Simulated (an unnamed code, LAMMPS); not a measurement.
# Settings and their price: ionic liquid ethylammonium Br- at 530 K (144 atoms)

Density of this cell: 1.44 g/cm³. The cell holds 144 atoms: 24 C, 12 N, 96 H and 12 Br. Cell: a = 12.039 Å, b = 12.039 Å, c = 12.039 Å, α = 90.0°, β = 90.0°, γ = 90.0°. 12 ethylammonium, 12 Br- placed at random, at 1.44 g/cm³; overlaps pushed apart, then 10 ps at 700 K with Joung-Cheatham ions (J. Phys. Chem. B 112, 9020 (2008)); MMFF94 bonds, angles, torsions, charges and radii (Halgren, J. Comput. Chem. 17, 490 (1996)) in harmonic and 12-6 forms; charges of ions scaled by 0.8. Snapshot after 30 ps at 530 K and fixed volume.

Geometry: as built.

Reference run: Kohn-Sham DFT, PBE+D3(BJ), PAW (set soft_2), plane waves (unnamed code), cutoff 420 eV, Γ point, gaussian smearing of 0.025 eV.

- r.m.s. force component: 1.223 eV/Å
- pressure: 1.876 GPa
- gap (highest filled to lowest empty level): 3.436 eV
- SCF cycles: 9
- time: 9.7 s on 8 threads of Arm Neoverse V2, shared host

**Question.** The same geometry is run again with each of these changes. How far do the results move, and how long does each run take?
- cutoff 250 eV
- functional PBEsol+D3(BJ)
- support functions high
- norm-conserving potentials (1240 eV)

Each row is set against the plane-wave reference (Kohn-Sham DFT, PBE+D3(BJ), PAW (set soft_2), plane waves; r.m.s. force component 1.22 eV/Å). Energies are set beside the reference only for runs with its functional, potentials and electron count. The program adds a Pulay correction for the finite basis to its stress, so pressure follows the cutoff otherwise than in a code without one. Times are for 8 threads of Arm Neoverse V2, shared host. The reference's time includes grids, which some other runs skip.

```csv
run,"Δ force, r.m.s. (meV/Å)",share of r.m.s. force (%),Δ energy (meV/atom),Δ pressure (GPa),Δ gap (eV),cycles,time,host memory (GiB)
reference,-,-,-,-,-,9,9.7 s,1.9
cutoff 250 eV,206,16.9,251,0.824,-0.0177,9,5.1 s,1.1
functional PBEsol+D3(BJ),127,10.4,-,-0.194,-0.0033,9,9.2 s,1.9
support functions high,6.82,0.558,-3.56,-0.0354,-4.0e-4,18,1.7 min,4.4
norm-conserving potentials (1240 eV),10.4,0.851,-,-0.0318,0.0025,11,40 s,7.2
```

Among the changes of functional, dispersion, potentials or spin set against this reference, functional PBEsol+D3(BJ) moves the forces most, by 127 meV/Å r.m.s. (10 %). Among numerical settings the force difference runs from 6.8 meV/Å (support functions high) to 206 meV/Å (cutoff 250 eV). At 144 atoms the run with support functions high takes roughly 11 times the time of plane waves (whose run also made extra analyses, so the like-for-like ratio is larger), in 18 SCF cycles against 9. Differences between support functions and plane waves include what basis error the plane-wave run still has. 

[Logs are printed without paths, hosts, clocks, repeated set-up lines and the standing remarks that a program may print on its own settings, such as how far it seeks lower states.]

[Hosts, paths, dates, database ids (printed as entryN), source tags and the programs' standing remarks are cut or masked in the printed files.]

[The MMFF94 radii named for the starting cell were scaled by 0.96; in molecules described by MMFF94, hydrogen bound to N, O or S took a small fixed 12-6 site in their place.]
